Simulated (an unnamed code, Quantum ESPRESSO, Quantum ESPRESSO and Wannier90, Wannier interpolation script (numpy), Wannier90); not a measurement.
## FePt: anomalous Hall and Nernst conductivities from Wannier functions

Aim: the intrinsic anomalous Hall and Nernst conductivities of FePt, and how far they are converged.

Program: Quantum ESPRESSO and Wannier90. Level of theory: PBEsol, plane waves, spinors with spin–orbit coupling; Wannier interpolation. Results are calculated unless marked as measured.

**What experiment says.** Anomalous Hall conductivity: 1267 S/cm in size; the part that does not scale with the conductivity (intrinsic and side jump) in epitaxial L1₀ films, from K. M. Seemann et al., arXiv:0811.1258 (2008).

This is a report of a sequence of runs, with most program output left out.

**1. The structure**

It takes space group P4/mmm (No. 123, tetragonal). Conventional cell: a = 2.724 Å, b = 2.724 Å, c = 3.720 Å, α = 90.00°, β = 90.00°, γ = 90.00°. Fe has 8 Pt at 2.68 Å and 4 Fe at 2.72 Å nearest. Pt has 8 Fe at 2.68 Å and 4 Pt at 2.72 Å nearest. Farther neighbours are not listed.

The cell is taken from the Crystallography Open Database. 

**2. The state with spin–orbit coupling**

Without spin–orbit coupling the anomalous Hall conductivity of a collinear magnet vanishes, so the run uses two-component states. It also sets the energy scale for the windows of the Wannier step. With the coupling on, the direction of the moments lowers the symmetry and decides which components may be finite.

Starting order: parallel moments, majority spin along (0.00, 0.00, 1.00).

scf.in reads:

```
&control
  calculation = 'scf', prefix = 'w', outdir = './tmp', pseudo_dir = './pseudo'
/
&system
  ibrav = 0, nat = 2, ntyp = 2
  ecutwfc = 77
  occupations = 'smearing', smearing = 'fd', degauss = 0.003675
  nbnd = 55
  noncolin = .true., lspinorb = .true.
  starting_magnetization(1) = 0.262, angle1(1) = 0.0000, angle2(1) = 0.0000
/
&electrons
  conv_thr = 1e-09, mixing_beta = 0.4, mixing_mode = 'plain', electron_maxstep = 100
/
CELL_PARAMETERS angstrom
 2.72350000 0.00000000 0.00000000
 0.00000000 2.72350000 0.00000000
 0.00000000 0.00000000 3.72000000
ATOMIC_SPECIES
 Fe 1.0 Fe.upf
 Pt 1.0 Pt.upf
ATOMIC_POSITIONS crystal
 Fe 0.00000000 0.00000000 0.00000000
 Pt 0.50000000 0.50000000 0.50000000
K_POINTS automatic
 8 8 6 0 0 0
```

On the command line:

```sh
$ OMP_NUM_THREADS=1 mpirun -n 4 pw.x -nk 4 -in scf.in > scf.out
```

Elapsed: 2.1 min, on 4 MPI ranks of Arm Neoverse N1, shared host.

This step gave:

| Item | Value |
| --- | --- |
| Fermi energy | 20.50 eV |
| magnetization | 0, 0, 3.34 μB |
| absolute magnetization | 3.49 μB |

Spin moment in the sphere by atom:

| atom | x (μB) | y (μB) | z (μB) | size |
| --- | --- | --- | --- | --- |
| Fe1 | 0.00 | 0.00 | 3.00 | 3.00 |
| Pt2 | 0.00 | 0.00 | 0.39 | 0.39 |

The run ends ferromagnetic, in the typed pattern.

**3. Reference path**

A path that lies mostly off the mesh serves as the test of the interpolation.

bands.in reads:

```
&control
  calculation = 'bands', prefix = 'w', outdir = './tmp', pseudo_dir = './pseudo', verbosity = 'low'
/
&system
  ibrav = 0, nat = 2, ntyp = 2
  ecutwfc = 77
  occupations = 'smearing', smearing = 'fd', degauss = 0.003675
  nbnd = 55
  noncolin = .true., lspinorb = .true.
  starting_magnetization(1) = 0.262, angle1(1) = 0.0000, angle2(1) = 0.0000
/
&electrons
  conv_thr = 1e-09, mixing_beta = 0.4, mixing_mode = 'plain', electron_maxstep = 100, diago_full_acc = .true.
/
CELL_PARAMETERS angstrom
 2.72350000 0.00000000 0.00000000
 0.00000000 2.72350000 0.00000000
 0.00000000 0.00000000 3.72000000
ATOMIC_SPECIES
 Fe 1.0 Fe.upf
 Pt 1.0 Pt.upf
ATOMIC_POSITIONS crystal
 Fe 0.00000000 0.00000000 0.00000000
 Pt 0.50000000 0.50000000 0.50000000
K_POINTS crystal_b
6
 0.00000000 0.00000000 0.00000000 10
 0.00000000 0.50000000 0.00000000 10
 0.50000000 0.50000000 0.00000000 10
 0.00000000 0.00000000 0.00000000 10
 0.00000000 0.00000000 0.50000000 10
 0.00000000 0.50000000 0.50000000 10
```

On the command line:

```sh
$ OMP_NUM_THREADS=1 mpirun -n 4 pw.x -nk 4 -in bands.in > bands.out
```

The job ended after 62 s (4 MPI ranks; 4.1 min of CPU time).

**4. States on the Wannier mesh**

This interface needs every point of a uniform mesh, without symmetry, and many empty states for the outer window.

nscf.in reads:

```
&control
  calculation = 'nscf', prefix = 'w', outdir = './tmp', pseudo_dir = './pseudo', verbosity = 'low'
/
&system
  ibrav = 0, nat = 2, ntyp = 2
  ecutwfc = 77
  occupations = 'smearing', smearing = 'fd', degauss = 0.003675
  nbnd = 90
  noncolin = .true., lspinorb = .true.
  starting_magnetization(1) = 0.262, angle1(1) = 0.0000, angle2(1) = 0.0000
  nosym = .true., noinv = .true.
/
&electrons
  conv_thr = 1e-09, mixing_beta = 0.4, mixing_mode = 'plain', electron_maxstep = 100, diago_full_acc = .true.
/
CELL_PARAMETERS angstrom
 2.72350000 0.00000000 0.00000000
 0.00000000 2.72350000 0.00000000
 0.00000000 0.00000000 3.72000000
ATOMIC_SPECIES
 Fe 1.0 Fe.upf
 Pt 1.0 Pt.upf
ATOMIC_POSITIONS crystal
 Fe 0.00000000 0.00000000 0.00000000
 Pt 0.50000000 0.50000000 0.50000000
K_POINTS crystal
100
 0.0000000000 0.0000000000 0.0000000000 0.01000000
 0.0000000000 0.0000000000 0.2500000000 0.01000000
 0.0000000000 0.0000000000 0.5000000000 0.01000000
 ... (the rest of the uniform mesh)
```

On the command line:

```sh
$ OMP_NUM_THREADS=1 mpirun -n 4 pw.x -nk 4 -in nscf.in > nscf.out
```

Wall time 4.1 min (4 MPI ranks); 17 min of CPU time.

**5. The interface to Wannier90**

Overlaps between neighbouring points give spreads and the position operator; the spin matrices serve the spin current.

pw2wan.in reads:

```
&inputpp
  outdir = './tmp', prefix = 'w', seedname = 'w'
  write_mmn = .true., write_amn = .true., write_spn = .true., spn_formatted = .true.
/
```

On the command line:

```sh
$ OMP_NUM_THREADS=1 mpirun -n 4 pw2wannier90.x -in pw2wan.in > pw2wannier90.out
```

Run time: 50 s. Hardware: 4 MPI ranks.

**6. Subspace and localisation**

Wannier90 first disentangles the subspace, then fixes the gauge.

w.win reads:

```
num_wann = 36
num_bands = 74
exclude_bands = 1-16
dis_win_max = 65.2
dis_froz_max = 23.5
dis_num_iter = 200
dis_conv_tol = 1e-7
dis_mix_ratio = 0.8
num_iter = 200
conv_tol = 1e-6
conv_window = 4
num_print_cycles = 50
guiding_centres = true
spinors = true
spn_formatted = true
write_u_matrices = true
begin projections
f=0.000000,0.000000,0.000000:s;p;d
f=0.500000,0.500000,0.500000:s;p;d
end projections
begin unit_cell_cart
ang
 2.72350000 0.00000000 0.00000000
 0.00000000 2.72350000 0.00000000
 0.00000000 0.00000000 3.72000000
end unit_cell_cart
begin atoms_frac
Fe 0.00000000 0.00000000 0.00000000
Pt 0.50000000 0.50000000 0.50000000
end atoms_frac
mp_grid = 5 5 4
begin kpoints
 0.0000000000 0.0000000000 0.0000000000
 0.0000000000 0.0000000000 0.2500000000
 0.0000000000 0.0000000000 0.5000000000
 ... (the rest of the uniform mesh)
end kpoints
```

On the command line:

```sh
$ OMP_NUM_THREADS=1 mpirun -n 4 wannier90.x w > wannier90.out
```

Numbers from this step:

| Item | Value |
| --- | --- |
| gauge-invariant spread | 24.07 Å² |
| diagonal spread | 0.006238 Å² |
| off-diagonal spread | 6.129 Å² |
| total spread | 30.21 Å² |

**7. Check of the interpolation**

Before any sum the model is held against the path.

w.win reads:

```
(the same file with)
geninterp = true
```

On the command line:

```sh
$ OMP_NUM_THREADS=1 postw90.x w > geninterp.out
```

Wannier model against the run's bands. Electronic bands along the path, in eV, zero at the Fermi level; # counts the bands kept:

| point | #15 | #16 | #17 | #18 | #19 | #20 | #21 | #22 |
| --- | --- | --- | --- | --- | --- | --- | --- | --- |
| Γ | -0.64 | -0.53 | -0.42 | -0.03 | 0.73 | 1.72 | 1.79 | 1.96 |
| halfway | -1.65 | -1.34 | -0.74 | -0.47 | -0.40 | 0.85 | 1.09 | 1.43 |
| X | -1.45 | -1.23 | -1.13 | -0.82 | -0.02 | 0.58 | 0.85 | 2.19 |
| halfway | -0.99 | -0.79 | 0.80 | 0.84 | 0.98 | 1.17 | 1.33 | 2.38 |
| M | 1.00 | 1.10 | 1.24 | 1.35 | 1.83 | 1.88 | 1.94 | 2.04 |
| halfway | -1.93 | -1.48 | -0.48 | 0.20 | 0.21 | 0.62 | 1.12 | 1.86 |
| Γ | -0.64 | -0.53 | -0.42 | -0.03 | 0.73 | 1.72 | 1.79 | 1.96 |
| halfway | -1.15 | -0.90 | -0.52 | -0.52 | -0.35 | -0.30 | 0.68 | 1.15 |
| Z | -1.85 | -1.79 | -1.74 | -1.30 | -0.59 | -0.38 | 0.25 | 0.53 |
| halfway | -1.94 | -1.06 | -0.93 | -0.75 | -0.65 | -0.49 | 1.07 | 1.30 |
| R | -0.95 | -0.45 | -0.42 | -0.20 | -0.20 | -0.19 | 0.97 | 1.68 |

The same for DFT:

| point | #15 | #16 | #17 | #18 | #19 | #20 | #21 | #22 |
| --- | --- | --- | --- | --- | --- | --- | --- | --- |
| Γ | -0.64 | -0.53 | -0.42 | -0.03 | 0.73 | 1.72 | 1.79 | 1.96 |
| X | -1.46 | -1.23 | -1.12 | -0.82 | 0.09 | 0.59 | 0.85 | 2.09 |
| M | 0.97 | 0.98 | 1.12 | 1.37 | 1.83 | 1.86 | 1.86 | 1.92 |
| Γ | -0.64 | -0.53 | -0.42 | -0.03 | 0.73 | 1.72 | 1.79 | 1.96 |
| Z | -1.85 | -1.79 | -1.74 | -1.30 | -0.59 | -0.38 | 0.25 | 0.53 |
| R | -0.96 | -0.45 | -0.43 | -0.22 | -0.21 | -0.20 | 0.97 | 1.68 |

Read from the output:

- miss along the path near the Fermi energy, r.m.s.: 0.0166 eV
- miss along the path near the Fermi energy, largest: 0.1245 eV

**8. Hall conductivity by postw90**

postw90 sums the same curvature point by point at zero temperature, here on a coarse mesh as a check of size and sign.

w.win reads:

```
(the same file with)
berry = true
berry_task = ahc
berry_kmesh = 25 25 20
berry_curv_adpt_kmesh = 3
berry_curv_adpt_kmesh_thresh = 100
fermi_energy_min = 19.5022
fermi_energy_max = 21.5022
fermi_energy_step = 0.1
```

On the command line:

```sh
$ OMP_NUM_THREADS=1 mpirun -n 4 postw90.x w > ahc.out
```

T = 0 K, mesh [25, 25, 20]. Table of anomalous Hall conductivity by shift of the Fermi energy, zero at the Fermi energy typed for the model:

| shift of the Fermi energy (eV) | yz (S/cm) | zx (S/cm) | xy (S/cm) |
| --- | --- | --- | --- |
| -1.000 | 0.8 | -14 | -1249 |
| -0.900 | -20.1 | -17.4 | -1752 |
| -0.800 | 14.1 | 10 | -1548 |
| -0.700 | -4.8 | -3.2 | -1820 |
| -0.600 | -1.1 | 22.9 | -1865 |
| -0.500 | 8.5 | 75.2 | -2305 |
| -0.400 | 0.1 | 5.7 | -1700 |
| -0.300 | -1.6 | 3.4 | -1290 |
| -0.200 | -8.9 | -7.4 | -1148 |
| -0.100 | -8 | 3.5 | -939 |
| 0.000 | -7 | -2.6 | -810 |
| 0.100 | 5 | -11.3 | -724 |
| 0.200 | -19.5 | 20.7 | -564 |
| 0.300 | 0.4 | -5.4 | -536 |
| 0.400 | -12.9 | 12.7 | -333 |
| 0.500 | -13 | 20.2 | -155 |
| 0.600 | -39.5 | 59.3 | 126 |
| 0.700 | -73 | 68.5 | -69.1 |
| 0.800 | -42 | 43.8 | 12.4 |
| 0.900 | -31.7 | 240 | -68.5 |
| 1.000 | -9.6 | 13.7 | 266 |

The scan is centred on the Fermi energy typed for the model. At zero temperature and on this coarse mesh it is a rough check: at zero shift it gives (-7, -3, -810) S/cm, and the dense sum at 300 K, made further on, gives (0, 0, -863) at a Fermi energy moved by +53 meV.

**9. Sums over the zone**

Now the model is summed over the zone. Several meshes show the convergence; the finer ones use the symmetry of the state to skip equivalent points.

A script takes Wannier90's subspace and gauge as they are, with no iterations of its own, and reads the exact spin matrices. Pairs of states closer than 0.02 eV are damped in the spin and orbital sums (the key broadening serves the optics alone). Meshes are rounded to multiples of the Wannier mesh, and the results are averaged over the point group, which imposes its zeros and equalities. The key l_leaves_out drops the listed p shells from the orbital operator. Vectors are given as (σ_yz, σ_zx, σ_xy). The axis is that of the majority spin, which the programs print as a positive magnetization (up less down electrons); the magnetic moment of electrons points against their spin, so papers that count along it give the other sign.

berry.in reads:

```
seed = w
model = wannier90
reduce_mesh = true
fermi_energy = 20.50215
temperature = 300
threads = 4
electrons = 18
moments = -0.000 -0.000 2.995  -0.000 0.000 0.395
meshes = 35 35 28  75 75 60  110 110 88
outer_window = 10.62 65.2
frozen_window = 10.62 23.5
l_leaves_out = 2 5  # p shells of the metals
broadening = 0.1
plane = -0.5 -0.5 -0.0  1 0 0  0 1 0
plane_points = 61
node_window = 0.2
node_mesh = 14
```

On the command line:

```sh
$ python berry.py berry.in
```

Run time: 4.3 min. Hardware: 4 threads; peak memory 0.45 GiB.

Counting electrons on the dense mesh moves the Fermi energy by +53 meV from the typed one; the mesh and smearing of the self-consistent run and the miss of the model all enter. All sums of the script use the moved value.

The model follows the run's bands within 1.5 eV of the Fermi energy to 17 meV r.m.s. and 124 meV at worst, inside the 50 and 400 meV that were set as limits.

On the meshes from coarse to fine the Hall conductivity along the spin axis at 300 K reads -847, -859 and -863 S/cm. The last step changes it by under 1 %, so at the Fermi energy the sum has settled for this model.

On the meshes from coarse to fine the spin Hall component z:xy at 300 K reads 353, 353 and 348 (hbar/e) S/cm. The last step changes it by about 1 %, so at the Fermi energy the sum has settled for this model.

T = 300 K, mesh [110, 110, 88]. Anomalous Hall conductivity, xy against shift of the Fermi energy, zero at the neutral filling:

| shift of the Fermi energy (eV) | anomalous Hall conductivity, xy (S/cm) |
| --- | --- |
| -1.50 | -834 |
| -1.40 | -1197 |
| -1.30 | -1294 |
| -1.20 | -1445 |
| -1.10 | -1327 |
| -1.00 | -1563 |
| -0.90 | -1669 |
| -0.80 | -2059 |
| -0.65 | -2257 |
| -0.55 | -2376 |
| -0.45 | -1846 |
| -0.35 | -1399 |
| -0.25 | -1175 |
| -0.15 | -1065 |
| -0.05 | -921 |
| 0.00 | -863 |
| 0.05 | -813 |
| 0.15 | -732 |
| 0.25 | -619 |
| 0.35 | -370 |
| 0.45 | 166 |
| 0.55 | 239 |
| 0.65 | -88.4 |
| 0.80 | -116 |
| 0.90 | -24.8 |
| 1.00 | 397 |
| 1.10 | 915 |
| 1.20 | 1102 |
| 1.30 | 1100 |
| 1.40 | 1004 |
| 1.50 | 1037 |

T = 300 K, mesh [110, 110, 88]. Spin Hall conductivity, z:xy against shift of the Fermi energy, zero at the neutral filling:

shift of the Fermi energy (eV), spin Hall conductivity, z:xy ((hbar/e) S/cm) and a bar from the least value:
```
    -1.50        178 
    -1.40        496 #############
    -1.35        659 ###################
    -1.25        881 ############################
    -1.20        871 ############################
    -1.10        654 ###################
    -1.00        601 #################
    -0.95        558 ###############
    -0.85        410 #########
    -0.75        568 ################
    -0.70        721 ######################
    -0.60        895 #############################
    -0.55        907 #############################
    -0.45        926 ##############################
    -0.35        661 ###################
    -0.30        563 ###############
    -0.20        453 ###########
    -0.10        384 ########
    -0.05        362 #######
     0.00        348 #######
     0.05        339 ######
     0.10        331 ######
     0.20        329 ######
     0.30        340 ######
     0.35        353 #######
     0.45        385 ########
     0.55        423 ##########
     0.60        404 #########
     0.70        439 ##########
     0.75        449 ###########
     0.85        462 ###########
     0.95        665 ####################
     1.00        679 ####################
     1.10        671 ####################
     1.20        676 ####################
     1.25        687 ####################
     1.35        674 ####################
     1.40        672 ####################
     1.50        761 #######################
```

Sign(Ω) log10(1 + |Ω|/Å²), Ω along z of the filled states over k along [1.0, 0.0, 0.0] and k along [0.0, 1.0, 0.0].

Ten even steps from '0' (-0.59) to '9' (1.02), each cell a mean:
```
004666555558743347855555666400
179776554456333333654455677971
677444433322233332223334444776
666444433322233332223333444666
565444433322222222223334344565
554333333222222222223333334455
553333332222222222222233333355
453222222222222222222222222455
784222222222222222222222222487
632222222222221122222222222236
333332222232210012232222233333
333332222232210012232222233333
632222222222221122222222222236
784222222222222222222222222487
454222222222222222222222222354
553333332222222222222233333355
554333333222222222222333334455
565444433322222222223334444565
666444433322223322223334444666
677444443322233332223344443776
179776554456333333654455677971
004666555558743337855555666400
```
Columns: k along [1.0, 0.0, 0.0] from -0.5 to 0.5; rows upwards: k along [0.0, 1.0, 0.0] from -0.5 to 0.5.

Touching points found near the Fermi energy:

| k1 | k2 | k3 | lower band of the model | E - EF (eV) | Chern number (0: line or unresolved) |
| --- | --- | --- | --- | --- | --- |
| -0.2558 | 0.2547 | 0.0622 | 18 | 0.184 | 0 |
| -0.257 | -0.249 | 0.0617 | 18 | 0.169 | 0 |
| 0.47 | 0.1631 | -0.0111 | 17 | 0.115 | 0 |
| -0.4299 | 0.3843 | -1.00e-4 | 16 | 0.167 | 0 |
| 0 | 0 | -0.1958 | 19 | 0.165 | 1 |

Lorentzian half width 0.1 eV; sound only where both levels lie in the frozen window. Interband conductivity against photon energy:

| photon energy (eV) | Re xx = Re yy (S/cm) | Re zz (S/cm) | Re xy (S/cm) | Im xy (S/cm) |
| --- | --- | --- | --- | --- |
| 0.0000 | 1418 | 2271 | -740 | 0 |
| 0.2500 | 1932 | 3501 | -631 | -207 |
| 0.5000 | 2066 | 2832 | -521 | -202 |
| 0.7500 | 3362 | 3194 | -485 | -272 |
| 1.0000 | 4885 | 3758 | -402 | -274 |
| 1.2500 | 5994 | 4502 | -519 | -210 |
| 1.5000 | 6818 | 5345 | -366 | -459 |
| 1.7500 | 8170 | 5897 | -320 | -289 |
| 2.0000 | 8131 | 6704 | -444 | -481 |
| 2.2500 | 7501 | 6180 | -297 | -723 |
| 2.5000 | 7303 | 6426 | 10 | -762 |
| 2.7500 | 6837 | 6512 | 323 | -590 |
| 3.0000 | 6176 | 6547 | 421 | -242 |
| 3.2500 | 5702 | 6694 | 283 | -6 |
| 3.5000 | 5381 | 6207 | 53 | 128 |
| 3.7500 | 5058 | 5771 | -159 | -2 |
| 4.0000 | 4832 | 5509 | -201 | -145 |
| 4.2500 | 4609 | 5222 | -194 | -284 |
| 4.5000 | 4561 | 5096 | -13 | -357 |
| 4.7500 | 4556 | 4850 | 53 | -270 |
| 5.0000 | 4522 | 4620 | 28 | -248 |
| 5.2500 | 4512 | 4388 | 85 | -272 |
| 5.5000 | 4150 | 4166 | 100 | -220 |
| 5.7500 | 3997 | 4067 | 86 | -220 |
| 6.0000 | 3983 | 4035 | 134 | -257 |

**10. Spin Hall conductivity by postw90**

postw90 gives one component by its own formula, as a check of size and sign.

w.win reads:

```
(the same file with)
berry = true
berry_task = shc
shc_method = qiao
berry_kmesh = 25 25 20
shc_alpha = 2
shc_beta = 3
shc_gamma = 1
kubo_adpt_smr = false
kubo_smr_fixed_en_width = 0.1
fermi_energy_min = 19.5022
fermi_energy_max = 21.5022
fermi_energy_step = 0.1
```

On the command line:

```sh
$ OMP_NUM_THREADS=1 mpirun -n 4 postw90.x w > shc.out
```

The component asked for, x:yz, has its spin off the axis of the moments.

T = 0 K, mesh [25, 25, 20]. Spin Hall conductivity, x:yz against shift of the Fermi energy, zero at the Fermi energy typed for the model:

| shift of the Fermi energy (eV) | spin Hall conductivity, x:yz ((hbar/e) S/cm) |
| --- | --- |
| -1.000 | 1401 |
| -0.900 | 1502 |
| -0.800 | 1933 |
| -0.700 | 2252 |
| -0.600 | 2265 |
| -0.500 | 2006 |
| -0.400 | 1838 |
| -0.300 | 1202 |
| -0.200 | 958 |
| -0.100 | 807 |
| 0.000 | 908 |
| 0.100 | 855 |
| 0.200 | 656 |
| 0.300 | 557 |
| 0.400 | 714 |
| 0.500 | 928 |
| 0.600 | 648 |
| 0.700 | 617 |
| 0.800 | 981 |
| 0.900 | 1132 |
| 1.000 | 1514 |

The scan is centred on the Fermi energy typed for the model. At zero temperature and on this coarse mesh it is a rough check: at zero shift it gives 908, and the dense sum at 300 K gave 984 for this component, at a Fermi energy moved by +53 meV. The two also damp close pairs of states differently (0.1 and 0.02 eV), which matters where spin–orbit splittings are that small.

**11. A check by hand**

The volume an atom is 13.80 Å³, and its cube root, d = 2.40 Å, serves as a length scale. One conductance quantum over that length gives (e²/h)/d = 3.874×10⁻⁵ S / 2.40×10⁻⁸ cm = 1614 S/cm. The computed -863 S/cm is -0.53 of that. For a sample with a resistivity of 50 μΩ cm (σ = 2×10⁴ S/cm, a value assumed for the example) the Hall angle would be -863/20000 = -4.3 %.

**12. Summary of results**

```
state                                                     : ferromagnetic
anomalous Hall conductivity at 300 K (yz, zx, xy)         : 0, 0, -863 S/cm
anomalous Nernst conductivity at 300 K                    : 0, 0, -0.79 A/(m K), in doubt
spin Hall conductivity z:xy (spin:current,field) at 300 K : 348 (hbar/e) S/cm
Wannier functions                                         : 36, miss along the path 17 meV r.m.s. near the Fermi energy
```

In words: At 300 K the intrinsic Hall conductivity along the spin axis is -863 S/cm. The spin Hall conductivity z:xy is 348 (hbar/e) S/cm. Within ±1.0 eV this spin Hall component is largest in size, about 937, with the Fermi energy shifted by -0.50 eV; away from zero shift the mesh wasn't checked. In doubt: the Nernst value (not converged in the mesh). A shift of the Fermi energy by ±0.1 eV moves the largest component between -991 and -772 S/cm. The curvature on the map reaches about 23 Å². The search found 1 touching points with a Chern number within 0.2 eV of the Fermi energy; their charges sum to +1, so the list is not whole. In the results only the spin Hall component with the spin along the moments is given; where spin–orbit splittings are small, it also hangs on the damping of close pairs (0.02 eV here). Only the intrinsic part is computed; wherever there are carriers, scattering adds side-jump and skew parts of either sign. The typed magnetic state was kept.

Computed beside measured (sizes):

| run | computed (S/cm) | measured | ratio |
| --- | --- | --- | --- |
| PBEsol | 863 | 1267 | 0.68 |

Verdict: The last run gives 0.68 of the measured value, the right size but not more. The cited paper computes 818 S/cm itself, close to the value here, so the miss is not peculiar to this run. The measured part still holds the side jump, and samples differ; the intrinsic part is sensitive to where the functional puts states near the Fermi energy.

[Logs and program files are shortened in this print: banners, set-up blocks, solver, clock and traceback lines can be left out without a mark of their own.]

[Logs are printed without paths, hosts, clocks, repeated set-up lines and the standing remarks that a program may print on its own settings, such as how far it seeks lower states.]

[Hosts, paths, dates, database ids (printed as entryN), source tags and the programs' standing remarks are cut or masked in the printed files.]

[Where a cell is said to come from a database of computed structures, the database is the Materials Project.]

[Lattice constants of own cells that a recipe calls measured were typed without a cited source.]

[This study's Quantum ESPRESSO runs used version 7.5.]
